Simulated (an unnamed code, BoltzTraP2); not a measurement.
# Mg2NCl: band edges, effective masses and transport, part 3 of 3

How do electrons and holes move in Mg2NCl? Find the band edges, their curvature and the transport coefficients against doping.

unnamed code; DFT PBEsol, scalar-relativistic, plane waves, PAW.

So far, gap on the ground-state mesh (eV): step 2 (a first look on a coarse mesh) 2.17; step 3 (relaxing cell and atoms, k-mesh 9×9×9, smearing width 0.02 eV) 2.36; step 6 (k-mesh 9×9×9, smearing width 0.01 eV, other band count) 2.36. Also electron density-of-states mass at 300 K (m_e): step 7 (Boltzmann transport at constant relaxation time) 0.242.

**8. The same bands in BoltzTraP2**

A public code on the same bands checks the own sums.

This step: DFT PBEsol, scalar-relativistic, plane waves, PAW; rigid bands, constant relaxation time (BoltzTraP2 26.3.1).

On the command line:

```bash
$ btp2 -vv -n 2 interpolate -m 10 -e -0.11 -E 0.11 boltztrap.boltztrap
$ btp2 -vv -n 2 integrate interpolation.bt2 200:900:200
```

Numbers of over 12 decimals in the logs are rounded to 6 here.

The program printed:

```text
[... loader messages cut ...]
INFO    │ successfully loaded a VASP calculation
INFO    │ Fermi energy: 0.323900
INFO    │ Number of independent second-order linear response tensors: 2
INFO    │ Nvalence (before BANDANA) = 32.0
INFO    │ BANDANA output
INFO    │ 13 0.147632 0.243281 True
INFO    │ 14 0.188111 0.280561 True
INFO    │ 15 0.231330 0.280561 True
INFO    │ 16 0.367238 0.480534 True
INFO    │ 17 0.425685 0.529090 True
INFO    │ Nvalence (after BANDANA chops off low and high lying bands) = 6.0
INFO    │ there are 580 irreducible k points in the input
INFO    │ 5800 irreducible k points have been requested
INFO    │ 12 unique rotations
INFO    │ 69600 total k points in the sphere
INFO    │ 6044 irreducible k points have been generated
INFO    │ the interpolation took 1.89 s
INFO    │ about to save the results to <dir>
INFO    │ saving the results took 0.167 s
INFO    │ successfully loaded a BT2 calculation
INFO    │ Fermi energy: 0.323900
INFO    │ sucessfully loaded interpolation.bt2
INFO    │ rebuilding the bands took 1.19 s
INFO    │ computing the DOS took 0.735 s
INFO    │ smoothing the DOS took 0.000811 s
INFO    │ Temperatures: [200. 400. 600. 800.]
INFO    │ Fermi level from DFT: 0.323900
INFO    │ Refined Fermi level: 0.323864
INFO    │ Intrinsic chemical potential for each T: [0.32386388 0.32386388 0.32386388 0.32386388]
INFO    │ Chemical potentials: [0.16981026 0.17012692 0.17044357 ... 0.50483335 0.50515001 0.50546666]
INFO    │ computing the FD moments took 0.461 s
INFO    │ trace output file: interpolation.trace
INFO    │ conductivity/seebeck output file: interpolation.condtens
INFO    │ Hall coefficient output file: interpolation.halltens
INFO    │ JSON output file: interpolation.btj
```

Elapsed: 7.9 s, on 2 threads of Arm Neoverse V2, shared host; peak memory 0.78 GiB; 9.4 s of CPU time.

Resolved: 1.6 or more steps of the interpolation mesh to the thermal or Fermi wavevector, and some 400 points in the thermal shell; interpolated between the rows of .condtens and .halltens to the stated doping; y agrees with x. Transport, by row, the first 40 of 48 rows:

| T (K) | doping (cm^-3, + holes) | mu - E_VBM (eV) | S x (uV/K) | S z (uV/K) | sigma/tau x (1/(Ω m s)) | sigma/tau z (1/(Ω m s)) | kappa_e/tau x (W/(m K s)) | kappa_e/tau z (W/(m K s)) | R_H xyz, B along z (cm³/C) | resolved by the mesh |
| --- | --- | --- | --- | --- | --- | --- | --- | --- | --- | --- |
| 200 | -1.00e21 | 3.28 | -20.7 | -15.3 | 5.45e19 | 8.69e19 | 2.53e14 | 4.12e14 | -0.00596 | yes |
| 200 | -3.00e20 | 2.913 | -21 | -13.3 | 2.10e19 | 3.15e19 | 9.87e13 | 1.62e14 | -0.0205 | yes |
| 200 | -1.00e20 | 2.65 | -14.7 | -22.5 | 8.21e18 | 1.21e19 | 4.05e13 | 5.90e13 | -0.0634 | no |
| 200 | -3.00e19 | 2.497 | -55.4 | -57.6 | 2.76e18 | 4.02e18 | 1.37e13 | 1.84e13 | -0.211 | no |
| 200 | -1.00e19 | 2.424 | -95.5 | -96.7 | 9.75e17 | 1.38e18 | 4.40e12 | 5.88e12 | -0.635 | no |
| 200 | -1.00e18 | 2.353 | -256.9 | -266.9 | 1.01e17 | 1.34e17 | 4.07e11 | 5.07e11 | -6.39 | no |
| 200 | 1.00e18 | 0.0867 | 645.4 | 577.4 | 2.33e16 | 7.05e14 | 8.00e10 | 1.26e9 | 14.8 | yes |
| 200 | 1.00e19 | 0.0466 | 447.5 | 379.2 | 2.33e17 | 6.96e15 | 8.04e11 | 1.25e10 | 1.48 | yes |
| 200 | 3.00e19 | 0.0269 | 353.8 | 284.9 | 6.97e17 | 2.03e16 | 2.42e12 | 3.73e10 | 0.491 | yes |
| 200 | 1.00e20 | 0.0035 | 253.9 | 182.6 | 2.30e18 | 6.12e16 | 8.10e12 | 1.21e11 | 0.146 | yes |
| 200 | 3.00e20 | -0.0228 | 167.6 | 92.3 | 6.85e18 | 1.41e17 | 2.42e13 | 3.42e11 | 0.0475 | yes |
| 200 | 1.00e21 | -0.0713 | 79.6 | 16.4 | 2.24e19 | 2.24e17 | 9.34e13 | 9.12e11 | 0.0138 | yes |
| 400 | -1.00e21 | 3.274 | -35.4 | -32.7 | 5.30e19 | 8.54e19 | 5.27e14 | 8.51e14 | -0.00613 | yes |
| 400 | -3.00e20 | 2.91 | -25.6 | -26.2 | 2.06e19 | 3.20e19 | 1.98e14 | 3.11e14 | -0.0208 | yes |
| 400 | -1.00e20 | 2.647 | -47.5 | -48.6 | 8.21e18 | 1.21e19 | 7.71e13 | 1.14e14 | -0.0629 | yes |
| 400 | -3.00e19 | 2.489 | -97.2 | -99.5 | 2.77e18 | 3.95e18 | 2.35e13 | 3.37e13 | -0.207 | yes |
| 400 | -1.00e19 | 2.409 | -165.5 | -167.9 | 9.60e17 | 1.35e18 | 7.66e12 | 1.09e13 | -0.627 | no |
| 400 | -1.00e18 | 2.307 | -348.3 | -352.6 | 9.82e16 | 1.35e17 | 7.39e11 | 1.02e12 | -6.3 | no |
| 400 | 1.00e18 | 0.2075 | 717.9 | 641.1 | 2.27e16 | 3.78e14 | 1.39e11 | 1.36e9 | 14.1 | yes |
| 400 | 1.00e19 | 0.1279 | 519.6 | 442.8 | 2.27e17 | 3.75e15 | 1.40e12 | 1.37e10 | 1.41 | yes |
| 400 | 3.00e19 | 0.0894 | 425.1 | 348.3 | 6.80e17 | 1.11e16 | 4.20e12 | 4.10e10 | 0.469 | yes |
| 400 | 1.00e20 | 0.0457 | 321.9 | 245.1 | 2.26e18 | 3.50e16 | 1.41e13 | 1.37e11 | 0.14 | yes |
| 400 | 3.00e20 | 0.0015 | 228.7 | 152.6 | 6.76e18 | 9.05e16 | 4.35e13 | 4.12e11 | 0.0464 | yes |
| 400 | 1.00e21 | -0.0639 | 129.9 | 64.2 | 2.23e19 | 1.94e17 | 1.59e14 | 1.37e12 | 0.0136 | yes |
| 600 | -1.00e21 | 3.264 | -49.2 | -47.2 | 5.27e19 | 8.49e19 | 8.15e14 | 1.30e15 | -0.00615 | yes |
| 600 | -3.00e20 | 2.905 | -38.1 | -40.7 | 2.05e19 | 3.19e19 | 2.97e14 | 4.64e14 | -0.0209 | yes |
| 600 | -1.00e20 | 2.64 | -70.7 | -73.1 | 8.12e18 | 1.20e19 | 1.09e14 | 1.63e14 | -0.0629 | yes |
| 600 | -3.00e19 | 2.476 | -134.1 | -137.1 | 2.70e18 | 3.87e18 | 3.27e13 | 4.75e13 | -0.208 | yes |
| 600 | -1.00e19 | 2.384 | -212.7 | -215.9 | 9.32e17 | 1.32e18 | 1.07e13 | 1.54e13 | -0.627 | yes |
| 600 | -1.00e18 | 2.247 | -402.4 | -406.2 | 9.48e16 | 1.33e17 | 1.05e12 | 1.49e12 | -6.29 | yes |
| 600 | 1.00e18 | 0.3387 | 755.8 | 685.1 | 2.23e16 | 2.62e14 | 2.01e11 | 1.79e9 | 13.7 | yes |
| 600 | 1.00e19 | 0.2193 | 557.5 | 486.9 | 2.23e17 | 2.60e15 | 2.02e12 | 1.80e10 | 1.37 | yes |
| 600 | 3.00e19 | 0.162 | 462.9 | 392.5 | 6.69e17 | 7.73e15 | 6.08e12 | 5.43e10 | 0.457 | yes |
| 600 | 1.00e20 | 0.0976 | 359.4 | 289.6 | 2.23e18 | 2.49e16 | 2.04e13 | 1.82e11 | 0.137 | yes |
| 600 | 3.00e20 | 0.0348 | 265.3 | 197.8 | 6.66e18 | 6.80e16 | 6.26e13 | 5.54e11 | 0.0453 | yes |
| 600 | 1.00e21 | -0.0496 | 164.1 | 108.6 | 2.20e19 | 1.70e17 | 2.25e14 | 1.91e12 | 0.0134 | yes |
| 800 | -1.00e21 | 3.252 | -62.5 | -60.7 | 5.25e19 | 8.42e19 | 1.11e15 | 1.76e15 | -0.00617 | yes |
| 800 | -3.00e20 | 2.897 | -53.1 | -56.5 | 2.03e19 | 3.16e19 | 4.01e14 | 6.26e14 | -0.021 | yes |
| 800 | -1.00e20 | 2.631 | -92.3 | -95.8 | 8.00e18 | 1.18e19 | 1.39e14 | 2.10e14 | -0.063 | yes |
| 800 | -3.00e19 | 2.457 | -165 | -168.7 | 2.62e18 | 3.79e18 | 4.12e13 | 6.08e13 | -0.209 | yes |

Where its mesh resolves the carriers it lies within 1 µV/K of the own sums, in the mean over directions.

**9. Outcome**

```
gap                                                      : 2.359 eV, direct
valence-band maximum                                     : Γ
conduction-band minimum                                  : Γ
electron masses (mₑ)                                     : 0.195, 0.265, 0.265
hole masses along [100], from the top branch down (mₑ)   : 2.08, 0.24
hole masses along [001], from the top branch down (mₑ)   : 15, 15
Seebeck coefficient at 300 K, n-type 1e19 cm⁻³ (x, y, z) : -135, -135, -137 µV/K
Seebeck coefficient at 300 K, p-type 1e19 cm⁻³ (x, y, z) : 492, 492, 416 µV/K
```

Mg2NCl has a direct gap of 2.36 eV at this level, from Γ to Γ, with conductivity masses of 0.24 mₑ (from the curvature) for electrons and 1.8 mₑ (thermal average) for holes. The valence top is 2-fold degenerate, so holes have several branches whose masses depend on direction. At 1e20 cm⁻³ and 300 K the power factor over τ is larger for holes, by a factor of 10; equal relaxation times are assumed, which favours heavy bands. BoltzTraP2 and the finer own interpolation differ by 0 µV/K in the median over 12 shared points, 0 at most. Between 1e17 and 1e18 cm⁻³ the Seebeck coefficient of holes falls by 198 µV/K, the (k/e) ln 10 = 198 µV/K a decade of a non-degenerate gas. At 300 K and 1e18 cm⁻³ the holes give a Lorenz number of 1.56e-8 V²/K², against 1.86e-8 for one parabolic band: bands that are flat along one direction or narrow against kT pull it down (1.49e-8 in two dimensions). Semilocal functionals usually give gaps that are too small, and light masses that are too light along with them. Heavy hole masses rest on level differences of a few meV, which the changing plane-wave count disturbs at this cutoff; they can be off by a quarter.

[Launcher and loader lines and one remark on files are left out of these logs.]

[Logs are printed without paths, hosts, clocks, repeated set-up lines and the standing remarks that a program may print on its own settings, such as how far it seeks lower states.]

[Hosts, paths, dates, database ids (printed as entryN), source tags and the programs' standing remarks are cut or masked in the printed files.]
